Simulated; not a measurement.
# The vacancy V_O (site 2) in Li3VO4 (Pmn2_1) at charge +1

Aim: the structure, spin and electronic states of V_O (site 2) in Li3VO4 (Pmn2_1) with charge +1. The model is a cell of 64 host atoms with 1 O taken out.

Calculated with an electronic-structure code; plane-wave PAW DFT, LDA; relaxation and single points of a defect supercell at fixed charge in a uniform background.

## (1) Starting point

The cell holds 63 atoms: 24 Li, 8 V and 31 O. Cell: a = 9.480 Å, b = 9.480 Å, c = 9.480 Å, α = 98.5°, β = 111.6°, γ = 119.0°. It derives from Li3VO4 (space group Pmn2_1). Nearest the centre at fractional (0.373, 0.555, 0.318): V30 at 1.70 Å, Li5 at 1.92 Å, Li10 at 1.92 Å, Li20 at 1.94 Å, O62 at 2.76 Å, O45 at 2.81 Å, O50 at 2.81 Å, Li17 at 2.89 Å. The cell carries charge +1.

Screening for the image-charge correction: ε∞ = (3.25, 3.13, 3.33), ε0 = (6.65, 6.29, 7.70), from a response run on this crystal (DFPT, PBEsol) at that run's own cell.

The cell's shortest repeat is 9.5 Å.

The total moment is held at 1 μB.

## (2) Relaxation, LDA

Random displacements of about 0.08 Å break the site symmetry at the start, so that the relaxation can reach a distorted minimum if there is one. Forces are taken at the zone centre alone. The cell holds 1 electron fewer than the neutral one, with a uniform background that keeps it neutral on the whole. The electron count is odd, so at least one spin is unpaired; this run locks the moment at 1 μB.

File qp1_M1.relax_smeared/input.yaml:

```yaml
crystal:
  lattice:
    - [-6.18849639, 5.3281041, 4.81457782]
    - [6.18849639, -5.3281041, 4.81457782]
    - [6.18849639, 5.3281041, -4.81457782]
  atoms:
    - { symbol: Li, position: [0.33902081, 0.12914488, 0.45730093] }
    - { symbol: Li, position: [0.33902081, 0.62914488, 0.95730093] }
    - { symbol: Li, position: [0.83902081, 0.12914488, 0.95730093] }
    - { symbol: Li, position: [0.83902081, 0.62914488, 0.45730093] }
    - { symbol: Li, position: [0.42184395, 0.38171988, 0.29269907] }
    - { symbol: Li, position: [0.42184395, 0.88171988, 0.79269907] }
    - { symbol: Li, position: [0.92184395, 0.38171988, 0.79269907] }
    - { symbol: Li, position: [0.92184395, 0.88171988, 0.29269907] }
    - { symbol: Li, position: [0.42184395, 0.12914488, 0.04012407] }
    - { symbol: Li, position: [0.42184395, 0.62914488, 0.54012407] }
    - { symbol: Li, position: [0.92184395, 0.12914488, 0.54012407] }
    - { symbol: Li, position: [0.92184395, 0.62914488, 0.04012407] }
    - { symbol: Li, position: [0.33902081, 0.38171988, 0.70987593] }
    - { symbol: Li, position: [0.33902081, 0.88171988, 0.20987593] }
    - { symbol: Li, position: [0.83902081, 0.38171988, 0.20987593] }
    - { symbol: Li, position: [0.83902081, 0.88171988, 0.70987593] }
    - { symbol: Li, position: [0.09032445, 0.25564519, 0.33467926] }
    - { symbol: Li, position: [0.09032445, 0.75564519, 0.83467926] }
    - { symbol: Li, position: [0.59032445, 0.25564519, 0.83467926] }
    - { symbol: Li, position: [0.59032445, 0.75564519, 0.33467926] }
    - { symbol: Li, position: [0.17096593, 0.25564519, 0.91532074] }
    - { symbol: Li, position: [0.17096593, 0.75564519, 0.41532074] }
    - { symbol: Li, position: [0.67096593, 0.25564519, 0.41532074] }
    - { symbol: Li, position: [0.67096593, 0.75564519, 0.91532074] }
    - { symbol: V, position: [0.08521513, 0.00074878, 0.08446634] }
    - { symbol: V, position: [0.08521513, 0.50074878, 0.58446634] }
    - { symbol: V, position: [0.58521513, 0.00074878, 0.58446634] }
    - { symbol: V, position: [0.58521513, 0.50074878, 0.08446634] }
    - { symbol: V, position: [0.16628244, 0.00074878, 0.66553366] }
    - { symbol: V, position: [0.16628244, 0.50074878, 0.16553366] }
    - { symbol: V, position: [0.66628244, 0.00074878, 0.16553366] }
    - { symbol: V, position: [0.66628244, 0.50074878, 0.66553366] }
    - { symbol: O, position: [0.21600808, 0.16916639, 0.27390819] }
    - { symbol: O, position: [0.21600808, 0.66916639, 0.77390819] }
    - { symbol: O, position: [0.71600808, 0.16916639, 0.77390819] }
    - { symbol: O, position: [0.71600808, 0.66916639, 0.27390819] }
    - { symbol: O, position: [0.40996994, 0.32435988, 0.08561006] }
    - { symbol: O, position: [0.40996994, 0.82435988, 0.58561006] }
    - { symbol: O, position: [0.90996994, 0.32435988, 0.58561006] }
    - { symbol: O, position: [0.90996994, 0.82435988, 0.08561006] }
    - { symbol: O, position: [0.21600808, 0.44209989, 0.54684169] }
    - { symbol: O, position: [0.21600808, 0.94209989, 0.04684169] }
    - { symbol: O, position: [0.71600808, 0.44209989, 0.04684169] }
    - { symbol: O, position: [0.71600808, 0.94209989, 0.54684169] }
    - { symbol: O, position: [0.1452582, 0.44209989, 0.97609181] }
    - { symbol: O, position: [0.1452582, 0.94209989, 0.47609181] }
    - { symbol: O, position: [0.6452582, 0.44209989, 0.47609181] }
    - { symbol: O, position: [0.6452582, 0.94209989, 0.97609181] }
    - { symbol: O, position: [0.1452582, 0.16916639, 0.70315831] }
    - { symbol: O, position: [0.1452582, 0.66916639, 0.20315831] }
    - { symbol: O, position: [0.6452582, 0.16916639, 0.20315831] }
    - { symbol: O, position: [0.6452582, 0.66916639, 0.70315831] }
    - { symbol: O, position: [0.37265741, 0.05501311, 0.81764429] }
    - { symbol: O, position: [0.37265741, 0.55501311, 0.31764429] }
    - { symbol: O, position: [0.87265741, 0.05501311, 0.31764429] }
    - { symbol: O, position: [0.87265741, 0.55501311, 0.81764429] }
    - { symbol: O, position: [0.48736882, 0.05501311, 0.43235571] }
    - { symbol: O, position: [0.48736882, 0.55501311, 0.93235571] }
    - { symbol: O, position: [0.98736882, 0.05501311, 0.93235571] }
    - { symbol: O, position: [0.98736882, 0.55501311, 0.43235571] }
    - { symbol: O, position: [0.48874982, 0.32435988, 0.66438994] }
    - { symbol: O, position: [0.48874982, 0.82435988, 0.16438994] }
    - { symbol: O, position: [0.98874982, 0.32435988, 0.16438994] }
    - { symbol: O, position: [0.98874982, 0.82435988, 0.66438994] }
  supercell: [1, 1, 1]
  defects: [{ vacancy: 53 }]
total_charge: 1
basis:
  ecutwfc: 420
  xc_grid: 2
hamiltonian:
  xc: lda
kpoints:
  mp_grid: { grid: [1, 1, 1] }
magnetization:
  spin_polarized: true
  initial_magnetization: 1
  spin_locking: { lock_magnetization: hard }
scf:
  occupations: { method: fermi_dirac, width: 0.01 }
  max_iter: 80
output:
  forces: true
  charged_corrections: { epsilon: [3.25, 3.13, 3.33], static_epsilon: [6.65, 6.29, 7.7] }
relax:
  f_tol: 0.01
  max_steps: 80
  random_displacement: { amplitude: 0.08, seed: 7 }
checkpoint:
  write: "../qp1_M1.relax_smeared.run"
  compress: false
  write_wavefunctions: true
  write_every: 100000
```

The run is started by

```
> dft run input.yaml --threads 4 --pin off --max-ram 7536MiB --backend cpu --events-out ev --progress --plain --runs-dir out
```

Numbers of over 12 decimals in the logs are rounded to 6 here.

Log:

```text
[... repeated set-up lines and file paths are left out, and long positions are rounded to six places ...]
Engine: dft, x86_64-unknown-linux-gnu
Pseudopotentials: kind: paw
Pseudopotential: Li, paw, valence charge 3, recommended cutoff 420 eV (normal), Li.paw
Pseudopotential: V, paw, valence charge 13, recommended cutoff 420 eV (normal), V.paw
Pseudopotential: O, paw, valence charge 6, recommended cutoff 420 eV (normal), O.paw
Functional definition: SPW92
  exchange = slater_x
  correlation = pw_c
Crystal: 63 atoms, lattice volume = 635.003 Å³
Basis set: ecut = 420 eV, 12421 PW (Γ), exchange–correlation on 128×128×128 points (8 copies of the dense FFT grid, shifted against one another)
Bands: 244, of which v1, the nominal top of the filled ones, is band 181 counted from 1 (180 counted from 0)
Symmetry: 1 space group operations
k-points: 1
Non-local potential: Li, projectors of the file, l = 0: 3, l = 1: 2, l = 2: 1
Non-local potential: V, projectors of the file, l = 0: 3, l = 1: 2, l = 2: 3, l = 3: 1
Non-local potential: O, projectors of the file, l = 0: 2, l = 1: 2, l = 2: 1
PAW form: soft (Blöchl's): semilocal exchange-correlation on the pseudo side does not see the compensation charge
PAW frozen core: V, regenerated for the run's functional, and the local potential with it (the file was generated under x = pbe(κ = 0.804, μ = 0.219515), c = pbe(β = 0.066725))
PAW frozen core: O, regenerated for the run's functional, and the local potential with it (the file was generated under x = pbe(κ = 0.804, μ = 0.219515), c = pbe(β = 0.066725))
PAW one-centre angular grid: Li, 110 points (default); XC on 64 Gauss nodes
PAW one-centre angular grid: V, 590 points (default); XC on 64 Gauss nodes
PAW one-centre angular grid: O, 110 points (default); XC on 64 Gauss nodes
Initial density: superposition of atomic densities (chi_scale 0.1, normalization cell, long waves kept (reshape's long-wave potential 0.27 eV rms))
Starting moments: Σ|m| = 1 μB on 63 of 63 sites
Initial wavefunctions: pseudopotential atomic-orbital guess
Functional: x = slater, c = lda
SCF iter   1: F=—  HF=-44925.186822 eV  |F-HF|=—  |Δ(HF+E_count)|=         —  Δρ=3.58e-2 (↑3.58e-2 ↓3.47e-2)  dr2=3.42e1  dr2_m=1.08e-1  M=1.000 μB ∫|m|=1.027 μB  β_m=0.30  ethr=3.10e-3  ⟨swp⟩=5.0  Hψ=1584  notcnv=0  defer=36
preconditioner: auto → Resta (q_TF=auto, 2.483 Å⁻¹)  ε∞=5.1  [insulator: Δε(μ)=0.209 eV  Ē_g=11.528 eV  σ=0.010 eV  W_gap=1.00  n_scr=162 (ndim 8)  ℏωp=23.3 eV  f_vac=0.000  D(μ)=0.01/eV (n_scr^D=0)  ε∞_Penn≈5.1]
spin=Collinear: Resta preconditioning applied to the charge; magnetization (m = ρ↑ − ρ↓) channel mixes plain (no charge-response kernel on spin).
SCF iter   2: F=—  HF=-44963.409303 eV  |F-HF|=—  |Δ(HF+E_count)|=    3.82e1  Δρ=2.13e-2 (↑2.13e-2 ↓2.08e-2)  dr2=1.26e1  dr2_m=8.11e-2  M=1.000 μB ∫|m|=1.027 μB  β_m=0.49  ethr=3.10e-3  ⟨swp⟩=2.0  Hψ=870  notcnv=0  defer=116
SCF iter   3: F=—  HF=-45005.451491 eV  |F-HF|=—  |Δ(HF+E_count)|=    4.20e1  Δρ=9.02e-3 (↑9.02e-3 ↓9.00e-3)  dr2=2.27e0  dr2_m=2.76e-2  M=1.000 μB ∫|m|=1.029 μB  β_m=0.68  ethr=3.10e-3  ⟨swp⟩=2.5  Hψ=809  notcnv=0  defer=117
SCF iter   4: F=—  HF=-45009.622105 eV  |F-HF|=—  |Δ(HF+E_count)|=    4.17e0  Δρ=3.53e-3 (↑2.98e-3 ↓3.53e-3)  dr2=3.47e-1  dr2_m=2.91e-3  M=1.000 μB ∫|m|=1.070 μB  β_m=0.83  ethr=6.28e-4  ⟨swp⟩=2.0  Hψ=685  notcnv=0  defer=117
SCF iter   5: F=—  HF=-45009.676294 eV  |F-HF|=—  |Δ(HF+E_count)|=   5.42e-2  Δρ=1.57e-3 (↑1.57e-3 ↓9.53e-4)  dr2=3.69e-2  dr2_m=8.48e-4  M=1.000 μB ∫|m|=1.117 μB  β_m=0.76  ethr=9.61e-5  ⟨swp⟩=3.0  Hψ=946  notcnv=0  defer=114
SCF iter   6: F=—  HF=-45009.681527 eV  |F-HF|=—  |Δ(HF+E_count)|=         —  Δρ=7.31e-4 (↑7.31e-4 ↓6.60e-4)  dr2=1.28e-2  dr2_m=2.74e-4  M=1.000 μB ∫|m|=1.145 μB  β_m=0.76  ethr=1.02e-5  ⟨swp⟩=3.0  Hψ=867  notcnv=0  defer=114
Mixer restart at iter 6: flushing history
SCF iter   7: F=—  HF=-45009.686788 eV  |F-HF|=—  |Δ(HF+E_count)|=   5.26e-3  Δρ=2.90e-4 (↑2.90e-4 ↓2.87e-4)  dr2=1.29e-3  dr2_m=4.17e-5  M=1.000 μB ∫|m|=1.150 μB  β_m=0.74  ethr=3.55e-6  ⟨swp⟩=2.0  Hψ=793  notcnv=0  defer=114
SCF iter   8: F=—  HF=-45009.686431 eV  |F-HF|=—  |Δ(HF+E_count)|=   3.56e-4  Δρ=1.10e-4 (↑1.09e-4 ↓1.10e-4)  dr2=4.20e-4  dr2_m=8.35e-6  M=1.000 μB ∫|m|=1.151 μB  β_m=0.81  ethr=3.58e-7  ⟨swp⟩=2.0  Hψ=860  notcnv=0  defer=114
SCF iter   9: F=—  HF=-45009.686445 eV  |F-HF|=—  |Δ(HF+E_count)|=   1.34e-5  Δρ=4.07e-5 (↑3.72e-5 ↓4.07e-5)  dr2=5.57e-5  dr2_m=6.24e-7  M=1.000 μB ∫|m|=1.152 μB  β_m=0.90  ethr=1.16e-7  ⟨swp⟩=2.5  Hψ=736  notcnv=0  defer=114
SCF iter  10: F=—  HF=-45009.686445 eV  |F-HF|=—  |Δ(HF+E_count)|=   2.45e-7  Δρ=1.62e-5 (↑1.62e-5 ↓1.57e-5)  dr2=9.67e-6  dr2_m=5.64e-8  M=1.000 μB ∫|m|=1.152 μB  β_m=0.90  ethr=1.54e-8  ⟨swp⟩=2.0  Hψ=621  notcnv=0  defer=114
SCF iter  11: F=—  HF=-45009.686444 eV  |F-HF|=—  |Δ(HF+E_count)|=   7.88e-7  Δρ=1.43e-5 (↑1.43e-5 ↓1.40e-5)  dr2=6.30e-6  dr2_m=3.94e-9  M=1.000 μB ∫|m|=1.152 μB  β_m=0.82  ethr=2.68e-9  ⟨swp⟩=2.0  Hψ=847  notcnv=0  defer=114
SCF iter  12: F=—  HF=-45009.686444 eV  |F-HF|=—  |Δ(HF+E_count)|=   8.85e-8  Δρ=2.02e-6 (↑2.02e-6 ↓1.81e-6)  dr2=1.10e-7  dr2_m=5.29e-9  M=1.000 μB ∫|m|=1.152 μB  β_m=0.91  ethr=1.74e-9  ⟨swp⟩=2.0  Hψ=731  notcnv=0  defer=114
SCF iter  13: F=-45009.686444 eV  HF=-45009.686444 eV  |F-HF|=1.28e-7  |Δ(HF+E_count)|=   1.33e-8  Δρ=2.28e-6 (↑2.28e-6 ↓2.26e-6)  dr2=1.36e-7  dr2_m=1.44e-10  M=1.000 μB ∫|m|=1.152 μB  ethr=3.04e-11  ⟨swp⟩=1.0  Hψ=1339  notcnv=0
SCF 1 converged in 13 iterations: F = -45009.686444 eV  dr2 = 1.36e-7
  greatest PAW one-centre occupation: 1.000 electrons in one spin orbital (limit 2), on the Li atom at site 12 (counted from 0), in its partial waves of l = 0
relax step   1: F+E_penalty+E_count = -45009.68644414 eV  Δ(F+E_penalty+E_count) = +0.000e0 eV  max|allowed force component| = 6.507e0 eV/Å  Δτ_max = 0.0000 Å  (13 SCF iters, dr2 threshold 2.50e-6 eV, accepted)
[... the SCF cycles and remarks between the steps are left out from here to the last step ...]
relax step   2: F+E_penalty+E_count = -45012.49620288 eV  Δ(F+E_penalty+E_count) = -2.810e0 eV  max|allowed force component| = 2.829e0 eV/Å  Δτ_max = 0.1931 Å  (7 SCF iters, dr2 threshold 1.00e-4 eV, accepted)
relax step   3: F+E_penalty+E_count = -45013.51973612 eV  Δ(F+E_penalty+E_count) = -1.024e0 eV  max|allowed force component| = 8.001e-1 eV/Å  Δτ_max = 0.2000 Å  (7 SCF iters, dr2 threshold 1.00e-4 eV, accepted)
relax step   4: F+E_penalty+E_count = -45013.64119956 eV  Δ(F+E_penalty+E_count) = -1.215e-1 eV  max|allowed force component| = 1.238e-1 eV/Å  Δτ_max = 0.0827 Å  (7 SCF iters, dr2 threshold 5.12e-5 eV, accepted)
relax step   5: F+E_penalty+E_count = -45013.65366068 eV  Δ(F+E_penalty+E_count) = -1.246e-2 eV  max|allowed force component| = 7.601e-2 eV/Å  Δτ_max = 0.0493 Å  (7 SCF iters, dr2 threshold 9.58e-7 eV, accepted)
relax step   6: F+E_penalty+E_count = -45013.66218445 eV  Δ(F+E_penalty+E_count) = -8.524e-3 eV  max|allowed force component| = 2.587e-2 eV/Å  Δτ_max = 0.1142 Å  (8 SCF iters, dr2 threshold 3.61e-7 eV, accepted)
SCF iter   1: F=—  HF=-45013.661692 eV  |F-HF|=—  |Δ(HF+E_count)|=         —  Δρ=2.74e-4 (↑2.74e-4 ↓1.91e-4)  dr2=6.65e-4  dr2_m=7.43e-5  M=1.000 μB ∫|m|=1.177 μB  β_m=0.65  ethr=1.39e-6  ⟨swp⟩=4.0  Hψ=1147  notcnv=0  defer=118
SCF iter   2: F=—  HF=-45013.662645 eV  |F-HF|=—  |Δ(HF+E_count)|=   9.52e-4  Δρ=9.46e-5 (↑9.46e-5 ↓7.75e-5)  dr2=9.33e-5  dr2_m=1.03e-5  M=1.000 μB ∫|m|=1.177 μB  β_m=0.58  ethr=1.84e-7  ⟨swp⟩=2.0  Hψ=841  notcnv=0  defer=118
SCF iter   3: F=—  HF=-45013.662644 eV  |F-HF|=—  |Δ(HF+E_count)|=   5.46e-7  Δρ=2.70e-5 (↑2.70e-5 ↓2.53e-5)  dr2=1.42e-5  dr2_m=7.13e-7  M=1.000 μB ∫|m|=1.177 μB  β_m=0.68  ethr=2.58e-8  ⟨swp⟩=2.0  Hψ=773  notcnv=0  defer=118
SCF iter   4: F=—  HF=-45013.662645 eV  |F-HF|=—  |Δ(HF+E_count)|=   5.94e-7  Δρ=6.94e-6 (↑6.94e-6 ↓6.53e-6)  dr2=1.77e-6  dr2_m=1.21e-8  M=1.000 μB ∫|m|=1.177 μB  β_m=0.84  ethr=3.93e-9  ⟨swp⟩=2.0  Hψ=804  notcnv=0  defer=118
SCF iter   5: F=—  HF=-45013.662645 eV  |F-HF|=—  |Δ(HF+E_count)|=   3.86e-7  Δρ=2.47e-6 (↑2.47e-6 ↓2.34e-6)  dr2=1.90e-7  dr2_m=5.84e-10  M=1.000 μB ∫|m|=1.177 μB  β_m=0.90  ethr=4.91e-10  ⟨swp⟩=2.0  Hψ=829  notcnv=0  defer=118
SCF iter   6: F=—  HF=-45013.662645 eV  |F-HF|=—  |Δ(HF+E_count)|=   7.65e-9  Δρ=8.92e-7 (↑8.92e-7 ↓8.35e-7)  dr2=2.19e-8  dr2_m=5.24e-11  M=1.000 μB ∫|m|=1.177 μB  β_m=0.95  ethr=5.27e-11  ⟨swp⟩=2.0  Hψ=848  notcnv=0  defer=118
SCF iter   7: F=-45013.662645 eV  HF=-45013.662645 eV  |F-HF|=2.58e-8  |Δ(HF+E_count)|=   1.68e-8  Δρ=8.78e-7 (↑8.78e-7 ↓8.70e-7)  dr2=2.96e-8  dr2_m=4.49e-12  M=1.000 μB ∫|m|=1.177 μB  ethr=6.05e-12  ⟨swp⟩=1.0  Hψ=1344  notcnv=0
SCF 7 converged in 7 iterations: F = -45013.662645 eV  dr2 = 2.96e-8
relax step   7: F+E_penalty+E_count = -45013.66264500 eV  Δ(F+E_penalty+E_count) = -4.606e-4 eV  max|allowed force component| = 5.218e-3 eV/Å  Δτ_max = 0.0073 Å  (7 SCF iters, accepted)
NSCF: frozen V_eff on 1 k-points
the band table was solved once a step of the walk had ended and its energy, with any forces and stress, was formed, with the checks that follow a solve (1911 applications of the Hamiltonian). They found nothing against the state; [...]
SCF converged after 7 iterations
Stability checked in part: among states of this total moment the steps that led to this state did not find it unstable. No probe was made; neither looks for a lower state of another moment (fixed_total_moment; see scf.lower_state_search)
Magnetization: 1.0000 μB (181.0000 up, 180.0000 down)
Absolute magnetization: 1.1777 μB (∫|ρ↑−ρ↓|, with the PAW one-centre terms)
Spin contamination: 0.0051 ħ² per cell (⟨S²⟩ above its minimum at these occupations)
Per-site moments (μB) at R_I (Å): [(5.030696956821386e-5, 0.785067), (-7.937221678431866e-5, 0.784274), (-9.405524831137846e-5, 0.784700), [... 60 left out ...]
Free energy (F): -45013.662645 eV
Harris-Foulkes:  -45013.662645 eV  (|F-HF|=2.58e-8)
Internal energy: -45013.662645 eV  (E = F + TS)
E sigma→0 (E₀):  -45013.662645 eV
Fermi energy:    5.635283 (↑ 5.881036, ↓ 4.650378) eV
--- Per-component energies (eV) ---
  E_band       = -4821.850815
  E_kinetic    = 8654.202822
  E_local      = -28529.374721  (includes V_loc(G=0)·N_el)
  E_nonlocal   = 395.345595
  E_hartree    = 11092.057247
  E_xc         = -3543.592795
  E_vxc        = -4550.305558  (∫ρ·V_xc dr)
  E_paw        = -13481.651139  (= ΣΔE_a)
  E_vpaw       = -2975.908603  (= ΣTr[D̂ρ^β])
  E_aug_tail   = 0.079217  (compensation charges beyond the density's cutoff)
  E_ewald      = -19606.502636
  E_core_change = 5.773764  (= ΣΔE_core)
  E_smearing   = -0.000000  (= −TS)
  E_closure    = 0.000000  (closes the sum)
  E_deformation_potential = 15.701726  (in the stress; not in F)
  Σ components = -45013.662645   (vs F -45013.662645, Δ=0.00e0)
--- Forces (eV/Å), atoms counted from 1 ---
  atom   1  Li     0.00039571    -0.00035481     0.00046019
  atom   2  Li    -0.00001990     0.00101570     0.00077613
  [... 2 atoms left out ...]
  atom   5  Li     0.00043233    -0.00086997    -0.00019755
  [... 4 atoms left out ...]
  atom  10  Li    -0.00017003    -0.00054722    -0.00062919
  [... 6 atoms left out ...]
  atom  17  Li    -0.00007321    -0.00019126     0.00521828
  [... 2 atoms left out ...]
  atom  20  Li     0.00003423     0.00292960     0.00138208
  [... 9 atoms left out ...]
  atom  30  V     -0.00060124     0.00182755    -0.00364308
  [... 2 atoms left out ...]
  atom  33  O     -0.00013478    -0.00059992    -0.00199003
  [... 11 atoms left out ...]
  atom  45  O     -0.00028084    -0.00179188     0.00134675
  [... 4 atoms left out ...]
  atom  50  O      0.00054464    -0.00197131     0.00152227
  [... 10 atoms left out ...]
  atom  61  O      0.00006781    -0.00114825    -0.00275506
  atom  62  O      0.00001143     0.00173363     0.00496168
  [... 1 atom left out ...]
  max |Σ_I F_I| component: 1.02e-5 eV/Å
--- Charged-cell corrections in eV (Makov–Payne, q = +1.000 e, ε = [6.650, 6.290, 7.700]) ---
  F (periodic)     = -45013.662645  (uncorrected; the corrections below are reported, never added to it)
  E_corr1          = +0.351891  (monopole, q²α_M/2ε̄L, of the cell on which ε is isotropic)
  F Makov-Payne    = -45013.310754  (F + E_corr1; no measured alignment; for a localised charge, not one spread in a band: unchecked)
  no potential alignment in this run, which stands beside a crystal: run the host's input off dft write-host-input, and read the two finished runs by dft place-levels (neither reads a slab, a wire or a sheet, whose cell leaves a vacuum)
--- Band table (eV) ---
  k-point 0 ↑: bands = ["-59.4754", "-59.2903", "-59.2193", "-59.2191", [... 236 left out ...] "13.6532", "13.9146", "14.0581", "14.1493"]
  k-point 0 ↓: bands = ["-59.2866", "-59.2179", "-59.2176", "-59.1942", [... 236 left out ...] "13.6992", "13.9382", "14.1547", "14.1619"]
--- Relaxed structure (7 steps of the walk, 7 accepted, 0 SCFs on fresh bases) ---
  F+E_penalty+E_count = -45013.66264500 eV   max|allowed force component| = 5.218e-3 eV/Å
  atoms:
    - { symbol: Li, position: [0.337285, 0.128651, 0.458510] }
    - { symbol: Li, position: [0.337690, 0.629666, 0.952499] }
    [... 2 atoms left out ...]
    - { symbol: Li, position: [0.426520, 0.352796, 0.288557] }
    [... 4 atoms left out ...]
    - { symbol: Li, position: [0.426535, 0.639078, 0.574773] }
    [... 6 atoms left out ...]
    - { symbol: Li, position: [0.081448, 0.245268, 0.337284] }
    [... 2 atoms left out ...]
    - { symbol: Li, position: [0.650566, 0.812733, 0.338923] }
    [... 9 atoms left out ...]
    - { symbol: V, position: [0.144927, 0.497059, 0.148979] }
    [... 2 atoms left out ...]
    - { symbol: O, position: [0.212913, 0.170362, 0.274374] }
    [... 11 atoms left out ...]
    - { symbol: O, position: [0.144203, 0.441899, 0.971814] }
    [... 4 atoms left out ...]
    - { symbol: O, position: [0.144208, 0.673502, 0.203414] }
    [... 10 atoms left out ...]
    - { symbol: O, position: [0.480763, 0.821487, 0.160370] }
    - { symbol: O, position: [0.990194, 0.324139, 0.167164] }
    [... 1 atom left out ...]
```

Run time: 53 s. Hardware: 4 threads of Intel Xeon Platinum 8259CL at 2.50GHz (Skylake/Cascade Lake), shared host; peak memory 1.4 GiB.

The steps of the relaxation:

| step | energy less that of the first step (eV) | largest force component (eV/Å) |
| --- | --- | --- |
| 1 | 0.0000 | 6.5069 |
| 2 | -2.8098 | 2.8286 |
| 3 | -3.8333 | 0.8001 |
| 4 | -3.9548 | 0.1238 |
| 5 | -3.9672 | 0.0760 |
| 6 | -3.9757 | 0.0259 |
| 7 | -3.9762 | 0.0052 |

The atoms that moved most (Å, from the sites as typed, ahead of the random displacement, the mean shift of all atoms taken out):

| atom | dx | dy | dz | length |
| --- | --- | --- | --- | --- |
| Li20 | 0.000 | 0.049 | 0.546 | 0.549 |
| Li5 | -0.240 | 0.167 | -0.095 | 0.308 |
| Li10 | 0.240 | 0.167 | -0.094 | 0.307 |
| V30 | 0.000 | -0.172 | -0.039 | 0.177 |
| O54 | 0.000 | 0.000 | -0.133 | 0.133 |
| Li17 | 0.000 | 0.032 | -0.103 | 0.108 |
| Li8 | -0.046 | 0.030 | 0.020 | 0.058 |
| Li11 | 0.046 | 0.030 | 0.020 | 0.058 |

The largest force component ends at 0.0052 eV/Å, within the tolerance of 0.01 eV/Å. The energy fell by 3.98 eV, counted from the randomly displaced start.

Neighbours of the ideal centre at the end:

| atom | distance (Å) |
| --- | --- |
| V30 | 1.889 |
| Li5 | 2.215 |
| Li10 | 2.226 |
| Li20 | 2.486 |
| O62 | 2.749 |
| O45 | 2.841 |
| O50 | 2.848 |
| Li17 | 2.995 |

[end of part 1 of 2]

[Logs are printed without paths, hosts, clocks, repeated set-up lines and the standing remarks that a program may print on its own settings, such as how far it seeks lower states.]

[Hosts, paths, dates, database ids (printed as entryN), source tags and the programs' standing remarks are cut or masked in the printed files.]

[A defect's name tells the site on which it was built; relaxed atoms can leave that site.]

[For some hosts the program warned that the k-mesh of the response run may be too coarse for force constants and the static dielectric constant; such warnings are not shown here.]
